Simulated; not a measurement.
# Charge trapping in a frame of liquid (Cs,Li)Br from 1000 K (140 atoms)

Does an extra electron or hole in a frame of liquid (Cs,Li)Br from 1000 K (140 atoms) stay spread out, or do the atoms trap it?

Calculated with an electronic-structure code; Kohn-Sham DFT, r2SCAN, PAW (set soft_2), plane waves.

**1. Starting point**

The cell holds 140 atoms: 47 Cs, 23 Li and 70 Br. Cell: a = 19.389 Å, b = 19.389 Å, c = 19.389 Å, α = 90.0°, β = 90.0°, γ = 90.0°. 140 atoms (47 Cs, 23 Li, 70 Br) placed at random at 3.02 g/cm³, melted at 1600 K for 10 ps at fixed volume with the Lennard-Jones and Coulomb ion parameters for SPC/E (Joung and Cheatham, J. Phys. Chem. B 112, 9020 (2008)), full charges. Snapshot at the end of a hold of 15 ps at 1000 K and zero pressure.

Limits known from the start: The network of bonds at the start is that of the classical potential that made the cell, and needn't be the one that DFT or experiment would give. The ion parameters were fitted for water, not for melts, so the density of this cell may lie well off the real melt's. Only the Γ point is sampled, in a cell whose shortest periodic width is 19 Å. No spin–orbit coupling is included, so levels derived from the heavy atoms are approximate. The liquid is relaxed first, so the results are those of a frozen frame at zero temperature.

**2. Single point at the start**

A single point comes first, to see the forces before anything moves.

File input.yaml:

```yaml
crystal:
  lattice:
    - [19.38918, 0.0, 0.0]
    - [0.0, 19.38918, 0.0]
    - [0.0, 0.0, 19.38918]
  atoms:
    - { symbol: Cs, position: [0.71801, 0.96232, 0.84602] }
    - { symbol: Cs, position: [0.61653, 0.09212, 0.63972] }
    - { symbol: Cs, position: [0.366, 0.77131, 0.47176] }
    - { symbol: Cs, position: [0.03556, 0.37983, 0.67111] }
    - { symbol: Cs, position: [0.00576, 0.0007, 0.39834] }
    - { symbol: Cs, position: [0.27931, 0.29924, 0.63082] }
    - { symbol: Cs, position: [0.28427, 0.44758, 0.4287] }
    - { symbol: Cs, position: [0.88565, 0.02172, 0.70576] }
    - { symbol: Cs, position: [0.73413, 0.3572, 0.67022] }
    - { symbol: Cs, position: [0.5754, 0.47914, 0.39741] }
    - { symbol: Cs, position: [0.41256, 0.29947, 0.99704] }
    - { symbol: Cs, position: [0.85197, 0.22952, 0.80154] }
    - { symbol: Cs, position: [0.56937, 0.57306, 0.09236] }
    - { symbol: Cs, position: [0.77722, 0.92307, 0.07392] }
    - { symbol: Cs, position: [0.19292, 0.3, 0.22171] }
    - { symbol: Cs, position: [0.4124, 0.93262, 0.62485] }
    - { symbol: Cs, position: [0.73415, 0.43732, 0.87718] }
    - { symbol: Cs, position: [0.89472, 0.22587, 0.47947] }
    - { symbol: Cs, position: [0.45457, 0.58409, 0.55307] }
    - { symbol: Cs, position: [0.16508, 0.14424, 0.80278] }
    - { symbol: Cs, position: [0.62376, 0.16282, 0.88814] }
    - { symbol: Cs, position: [0.07917, 0.11587, 0.04022] }
    - { symbol: Cs, position: [0.25692, 0.60616, 0.27139] }
    - { symbol: Cs, position: [0.44113, 0.40463, 0.23363] }
    - { symbol: Cs, position: [0.54322, 0.86587, 0.08155] }
    - { symbol: Cs, position: [0.07072, 0.66591, 0.69241] }
    - { symbol: Cs, position: [0.15658, 0.98381, 0.63696] }
    - { symbol: Cs, position: [0.95726, 0.86543, 0.15415] }
    - { symbol: Cs, position: [0.99572, 0.66735, 0.38042] }
    - { symbol: Cs, position: [0.66827, 0.35239, 0.12823] }
    - { symbol: Cs, position: [0.12372, 0.71574, 0.89274] }
    - { symbol: Cs, position: [0.31644, 0.98683, 0.27894] }
    [... 102 atom lines left out ...]
    - { symbol: Br, position: [0.73903, 0.12314, 0.75922] }
    - { symbol: Br, position: [0.53565, 0.98174, 0.94294] }
    - { symbol: Br, position: [0.96628, 0.97062, 0.56004] }
    - { symbol: Br, position: [0.815, 0.74558, 0.13802] }
    - { symbol: Br, position: [0.93633, 0.00042, 0.0636] }
    - { symbol: Br, position: [0.42131, 0.17343, 0.60129] }
kpoints:
  mp_grid: { grid: [1, 1, 1] }
hamiltonian:
  xc: r2scan
scf:
  occupations: { method: fixed }
output:
  forces: true
```

Started as:

```sh
$ dft run input.yaml --threads 5 --pin off --max-ram 81920MiB --backend cuda --events-out ev --progress --plain --runs-dir out
```

Numbers of over 12 decimals in the logs are rounded to 6 here.

What it wrote:

```text
[...]
Pseudopotentials: kind: paw
Pseudopotential: Cs, paw, valence charge 9, recommended cutoff 500 eV (meta_gga), Cs.paw
Pseudopotential: Li, paw, valence charge 3, recommended cutoff 500 eV (meta_gga), Li.paw
Pseudopotential: Br, paw, valence charge 7, recommended cutoff 500 eV (meta_gga), Br.paw
[... 6 lines on functional and potentials left out ...]
device memory: the entry about to start is reckoned to put 19.0 GiB on a device that reports 72.0 GiB free
GPU FFT provider: cuFFT
GPU libraries: cuBLAS 13.8.2, cuFFT 12.4.0, cuSOLVER 12.3.4
Crystal: 140 atoms, lattice volume = 7289.174 Å³
Basis set: ecut = 500 eV, 184739 PW (Γ), exchange–correlation on 576×576×576 points (64 copies of the dense FFT grid, shifted against one another)
Bands: 631, of which v1, the nominal top of the filled ones, is band 491 counted from 1 (490 counted from 0)
Symmetry: 1 space group operations
Space group: P1 (ITA 1), of the structure as read, at distance tolerance 1.9e-4 Å
k-points: 1
[... 9 lines on functional and potentials left out ...]
Initial density: superposition of atomic densities (neutral atoms: chi_scale 0, normalization atom), corrected by the library's trained network
Initial wavefunctions: pseudopotential atomic-orbital guess
GPU buffer pool allocated for 2985984 grid points (all kernels)
GPU transforms: local potential and band sums: pruned to the plane-wave sphere, on 144×144×144
[...]
SCF iter   1: F=—  HF=-467694.246664 eV  |F-HF|=—  |Δ(HF+E_count)|=         —  Δρ=2.36e-3  dr2=7.76e-1  dr2_τ=2.00e-1  ethr=1.77e-3  ⟨swp⟩=6.0  Hψ=2017  notcnv=0  defer=137
preconditioner: auto → Resta (q_TF=auto, 1.953 Å⁻¹)  ε∞=2.2  [insulator: Δε(μ)=3.784 eV  Ē_g=11.643 eV  n_scr=924 (ndim 8)  ℏωp=12.6 eV  f_vac=0.254  ε∞_Penn≈2.2]
[...]
SCF iter   7: F=—  HF=-467695.563359 eV  |F-HF|=—  |Δ(HF+E_count)|=   2.53e-5  Δρ=1.55e-6  dr2=4.98e-7  dr2_τ=1.98e-8  ethr=5.44e-10  ⟨swp⟩=2.0  Hψ=911  notcnv=0  defer=138
SCF iter   8: F=-467695.563362 eV  HF=-467695.563362 eV  |F-HF|=2.36e-7  |Δ(HF+E_count)|=   2.44e-6  Δρ=5.32e-7  dr2=5.23e-8  dr2_τ=1.77e-9  ethr=1.02e-11  ⟨swp⟩=5.0  Hψ=2083  notcnv=0
SCF 1 converged in 8 iterations: F = -467695.563362 eV  dr2 = 5.23e-8
[...]
SCF converged after 8 iterations
Free energy (F): -467695.563362 eV
Harris-Foulkes:  -467695.563362 eV  (|F-HF|=2.36e-7)
Internal energy: -467695.563362 eV  (E = F + TS)
E sigma→0 (E₀):  -467695.563362 eV
Fermi energy:    0.338338 eV
--- Per-component energies (eV) ---
[...]
Σ components = -467695.563362   (vs F -467695.563362, Δ=0.00e0)
--- Forces (eV/Å), atoms counted from 1 ---
  atom   1  Cs    -1.35981485    -0.03140047     0.16821617
  atom   2  Cs     0.35014729     0.39301539    -0.94437081
  atom   3  Cs    -0.09985984    -0.67104062    -0.01947214
  atom   4  Cs     0.12859409    -0.26977345     0.20458096
[...]
atom 140  Br     0.27445829     0.13309268     0.05154610
  max |Σ_I F_I| component: 9.82e-5 eV/Å
```

Wall time 8.1 s (1 × NVIDIA H100 80GB HBM3 with 5 threads of AMD EPYC 7R13 (Zen 3), shared host); peak memory 2.8 GiB; 12 s of CPU time.

In the SCF lines HF is the Harris–Foulkes energy and dr2 the Hartree energy of the density residual, in eV; the loop may stop once dr2 is under the threshold and the program's other checks hold. Hψ counts applications of the Hamiltonian.

That memory is the host's; the program planned 19 GiB on the GPU.

The r.m.s. force at the start is 0.46 eV/Å.

**3. Relaxation**

The atoms are relaxed in the fixed cell, aiming at the force tolerance of the input.

File input.yaml:

```yaml
crystal:
  lattice:
    - [19.38918, 0.0, 0.0]
    - [0.0, 19.38918, 0.0]
    - [0.0, 0.0, 19.38918]
  atoms:
    [... the 140 atom lines of step 2 ...]
kpoints:
  mp_grid: { grid: [1, 1, 1] }
hamiltonian:
  xc: r2scan
scf:
  occupations: { method: fixed }
output:
  forces: true
relax:
  f_tol: 0.06
  max_steps: 150
```

What it wrote:

```text
[...]
GPU FFT provider: cuFFT
GPU libraries: cuBLAS 13.8.2, cuFFT 12.4.0, cuSOLVER 12.3.4
Crystal: 140 atoms, lattice volume = 7289.174 Å³
Basis set: ecut = 500 eV, 184739 PW (Γ), exchange–correlation on 576×576×576 points (64 copies of the dense FFT grid, shifted against one another)
Bands: 631, of which v1, the nominal top of the filled ones, is band 491 counted from 1 (490 counted from 0)
Symmetry: 1 space group operations
[...]
k-points: 1
[...]
GPU buffer pool allocated for 2985984 grid points (all kernels)
[...]
SCF iter   1: F=—  HF=-467694.246640 eV  |F-HF|=—  |Δ(HF+E_count)|=         —  Δρ=2.36e-3  dr2=7.76e-1  dr2_τ=2.00e-1  ethr=1.77e-3  ⟨swp⟩=6.0  Hψ=2017  notcnv=0  defer=137
[...]
SCF iter   7: F=-467695.563362 eV  HF=-467695.563359 eV  |F-HF|=2.38e-6  |Δ(HF+E_count)|=   2.53e-5  Δρ=1.55e-6  dr2=5.16e-7  dr2_τ=1.94e-8  ethr=5.49e-10  ⟨swp⟩=1.0  Hψ=1546  notcnv=0
SCF 1 converged in 7 iterations: F = -467695.563362 eV  dr2 = 5.16e-7
[...]
relax step   1: F+E_penalty+E_count = -467695.56336150 eV  Δ(F+E_penalty+E_count) = +0.000e0 eV  max|allowed force component| = 1.421e0 eV/Å  Δτ_max = 0.0000 Å  (7 SCF iters, dr2 threshold 9.00e-5 eV, accepted)
[... from here on, the SCF cycles and remarks between the steps are left out ...]
relax step   2: F+E_penalty+E_count = -467702.57079119 eV  Δ(F+E_penalty+E_count) = -7.007e0 eV  max|allowed force component| = 6.314e-1 eV/Å  Δτ_max = 0.1948 Å  (7 SCF iters, dr2 threshold 1.00e-4 eV, accepted)
relax step   3: F+E_penalty+E_count = -467706.25564021 eV  Δ(F+E_penalty+E_count) = -3.685e0 eV  max|allowed force component| = 4.799e-1 eV/Å  Δτ_max = 0.1950 Å  (7 SCF iters, dr2 threshold 2.49e-5 eV, accepted)
relax step   4: F+E_penalty+E_count = -467708.23627535 eV  Δ(F+E_penalty+E_count) = -1.981e0 eV  max|allowed force component| = 3.382e-1 eV/Å  Δτ_max = 0.1950 Å  (6 SCF iters, dr2 threshold 4.55e-5 eV, accepted)
relax step   5: F+E_penalty+E_count = -467709.64145854 eV  Δ(F+E_penalty+E_count) = -1.405e0 eV  max|allowed force component| = 1.948e-1 eV/Å  Δτ_max = 0.1992 Å  (6 SCF iters, dr2 threshold 5.68e-5 eV, accepted)
relax step   6: F+E_penalty+E_count = -467710.67092913 eV  Δ(F+E_penalty+E_count) = -1.029e0 eV  max|allowed force component| = 1.741e-1 eV/Å  Δτ_max = 0.1966 Å  (6 SCF iters, dr2 threshold 1.26e-5 eV, accepted)
relax step   7: F+E_penalty+E_count = -467711.53295264 eV  Δ(F+E_penalty+E_count) = -8.620e-1 eV  max|allowed force component| = 1.213e-1 eV/Å  Δτ_max = 0.1976 Å  (7 SCF iters, dr2 threshold 1.01e-5 eV, accepted)
relax step   8: F+E_penalty+E_count = -467712.18959718 eV  Δ(F+E_penalty+E_count) = -6.566e-1 eV  max|allowed force component| = 1.287e-1 eV/Å  Δτ_max = 0.1957 Å  (7 SCF iters, dr2 threshold 7.14e-6 eV, accepted)
relax step   9: F+E_penalty+E_count = -467712.52547922 eV  Δ(F+E_penalty+E_count) = -3.359e-1 eV  max|allowed force component| = 2.571e-1 eV/Å  Δτ_max = 0.1924 Å  (6 SCF iters, dr2 threshold 8.03e-6 eV, accepted)
relax step  10: F+E_penalty+E_count = -467712.76035825 eV  Δ(F+E_penalty+E_count) = -2.349e-1 eV  max|allowed force component| = 2.338e-1 eV/Å  Δτ_max = 0.1954 Å  (6 SCF iters, dr2 threshold 6.61e-5 eV, accepted)
relax step  11: F+E_penalty+E_count = -467712.94912748 eV  Δ(F+E_penalty+E_count) = -1.888e-1 eV  max|allowed force component| = 1.923e-1 eV/Å  Δτ_max = 0.1952 Å  (6 SCF iters, dr2 threshold 4.52e-5 eV, accepted)
relax step  12: F+E_penalty+E_count = -467713.11887292 eV  Δ(F+E_penalty+E_count) = -1.697e-1 eV  max|allowed force component| = 8.856e-2 eV/Å  Δτ_max = 0.1969 Å  (6 SCF iters, dr2 threshold 2.50e-5 eV, accepted)
relax step  13: F+E_penalty+E_count = -467713.26572657 eV  Δ(F+E_penalty+E_count) = -1.469e-1 eV  max|allowed force component| = 8.911e-2 eV/Å  Δτ_max = 0.1960 Å  (7 SCF iters, accepted)
relax step  14: F+E_penalty+E_count = -467713.39009110 eV  Δ(F+E_penalty+E_count) = -1.244e-1 eV  max|allowed force component| = 1.006e-1 eV/Å  Δτ_max = 0.1948 Å  (7 SCF iters, accepted)
relax step  15: F+E_penalty+E_count = -467713.50492916 eV  Δ(F+E_penalty+E_count) = -1.148e-1 eV  max|allowed force component| = 9.732e-2 eV/Å  Δτ_max = 0.1949 Å  (6 SCF iters, dr2 threshold 1.01e-5 eV, accepted)
relax step  16: F+E_penalty+E_count = -467713.62400487 eV  Δ(F+E_penalty+E_count) = -1.191e-1 eV  max|allowed force component| = 7.609e-2 eV/Å  Δτ_max = 0.1950 Å  (6 SCF iters, dr2 threshold 8.86e-6 eV, accepted)
relax step  17: F+E_penalty+E_count = -467713.76361269 eV  Δ(F+E_penalty+E_count) = -1.396e-1 eV  max|allowed force component| = 8.980e-2 eV/Å  Δτ_max = 0.1959 Å  (7 SCF iters, accepted)
relax step  18: F+E_penalty+E_count = -467713.91693350 eV  Δ(F+E_penalty+E_count) = -1.533e-1 eV  max|allowed force component| = 1.781e-1 eV/Å  Δτ_max = 0.1931 Å  (6 SCF iters, dr2 threshold 4.93e-6 eV, accepted)
relax step  19: F+E_penalty+E_count = -467714.05107746 eV  Δ(F+E_penalty+E_count) = -1.341e-1 eV  max|allowed force component| = 3.281e-1 eV/Å  Δτ_max = 0.1966 Å  (6 SCF iters, dr2 threshold 3.17e-5 eV, accepted)
relax step  20: F+E_penalty+E_count = -467714.19707793 eV  Δ(F+E_penalty+E_count) = -1.460e-1 eV  max|allowed force component| = 8.018e-2 eV/Å  Δτ_max = 0.1908 Å  (6 SCF iters, dr2 threshold 1.00e-4 eV, accepted)
relax step  21: F+E_penalty+E_count = -467714.29395296 eV  Δ(F+E_penalty+E_count) = -9.688e-2 eV  max|allowed force component| = 8.143e-2 eV/Å  Δτ_max = 0.2000 Å  (7 SCF iters, accepted)
relax step  22: F+E_penalty+E_count = -467714.37878147 eV  Δ(F+E_penalty+E_count) = -8.483e-2 eV  max|allowed force component| = 5.525e-2 eV/Å  Δτ_max = 0.1948 Å  (7 SCF iters, accepted)
relax step  23: F+E_penalty+E_count = -467714.45433473 eV  Δ(F+E_penalty+E_count) = -7.555e-2 eV  max|allowed force component| = 4.962e-2 eV/Å  Δτ_max = 0.1953 Å  (7 SCF iters, accepted)
relax step  24: F+E_penalty+E_count = -467714.53351668 eV  Δ(F+E_penalty+E_count) = -7.918e-2 eV  max|allowed force component| = 6.312e-2 eV/Å  Δτ_max = 0.1920 Å  (7 SCF iters, accepted)
relax step  25: F+E_penalty+E_count = -467714.59890475 eV  Δ(F+E_penalty+E_count) = -6.539e-2 eV  max|allowed force component| = 5.671e-2 eV/Å  Δτ_max = 0.1927 Å  (7 SCF iters, accepted)
relax step  26: F+E_penalty+E_count = -467714.65084936 eV  Δ(F+E_penalty+E_count) = -5.194e-2 eV  max|allowed force component| = 4.825e-2 eV/Å  Δτ_max = 0.1969 Å  (7 SCF iters, accepted)
[...]
GPU FFT provider: cuFFT
GPU libraries: cuBLAS 13.8.2, cuFFT 12.4.0, cuSOLVER 12.3.4
GPU buffer pool allocated for 2985984 grid points (all kernels)
[...]
SCF iter   2: F=-467714.650849 eV  HF=-467714.650849 eV  |F-HF|=6.20e-8  |Δ(HF+E_count)|=   6.90e-8  Δρ=2.72e-7  dr2=1.34e-8  dr2_τ=1.64e-10  ethr=3.55e-12  ⟨swp⟩=3.0  Hψ=1572  notcnv=0
SCF 27 converged in 2 iterations: F = -467714.650849 eV  dr2 = 1.34e-8
SCF converged after 2 iterations
Free energy (F): -467714.650849 eV
[...]
Internal energy: -467714.650849 eV  (E = F + TS)
E sigma→0 (E₀):  -467714.650849 eV
Fermi energy:    -0.409971 eV
[...]
--- Forces (eV/Å), atoms counted from 1 ---
  atom   1  Cs     0.00497253     0.00319347     0.00129364
  atom   2  Cs     0.00262438    -0.00188823    -0.00253545
  atom   3  Cs    -0.00193849     0.00944517     0.00794839
  atom   4  Cs    -0.00072283    -0.00286803    -0.00513246
  atom   5  Cs    -0.00266291     0.00668214    -0.00373001
  atom   6  Cs     0.00587427     0.00453275     0.00300590
  atom   7  Cs     0.00591885     0.00591687    -0.00152420
  atom   8  Cs    -0.00084206    -0.00891915     0.00304543
  atom   9  Cs    -0.00000515     0.00658542    -0.00357542
  atom  10  Cs     0.00198869     0.00216876     0.00456647
  atom  11  Cs    -0.00162649    -0.00407452     0.00634843
  atom  12  Cs    -0.00293212     0.00212135    -0.01029746
  atom  13  Cs    -0.00492302    -0.00076267     0.00085240
  atom  14  Cs    -0.00821787    -0.00851459     0.00256140
[...]
atom 139  Br     0.01363896     0.01077197     0.00644055
  atom 140  Br    -0.00046997    -0.00392651     0.01041554
  max |Σ_I F_I| component: 3.35e-4 eV/Å
--- Relaxed structure (26 steps of the walk, 26 accepted, 0 SCFs on fresh bases) ---
  F+E_penalty+E_count = -467714.65084936 eV   max|allowed force component| = 4.825e-2 eV/Å
  atoms:
    - { symbol: Cs, position: [0.687679, 0.958993, 0.824975] }
    - { symbol: Cs, position: [0.618384, 0.121453, 0.615566] }
    - { symbol: Cs, position: [0.430627, 0.771223, 0.389771] }
    - { symbol: Cs, position: [0.045132, 0.371531, 0.677592] }
[...]
- { symbol: Br, position: [0.447643, 0.197776, 0.629169] }
```

The job ended after 2.3 min (1 × NVIDIA H100 80GB HBM3 with 5 threads; peak memory 2.9 GiB; 3.3 min of CPU time).

That memory is the host's; the program planned 19 GiB on the GPU.

The relaxation converged after 26 steps, 19.1 eV below its start, with a largest force component of 0.048 eV/Å.

(Part 1 of 5 ends here.)

[Logs are printed without paths, hosts, clocks, repeated set-up lines and the standing remarks that a program may print on its own settings, such as how far it seeks lower states.]

[Hosts, paths, dates, database ids (printed as entryN), source tags and the programs' standing remarks are cut or masked in the printed files.]
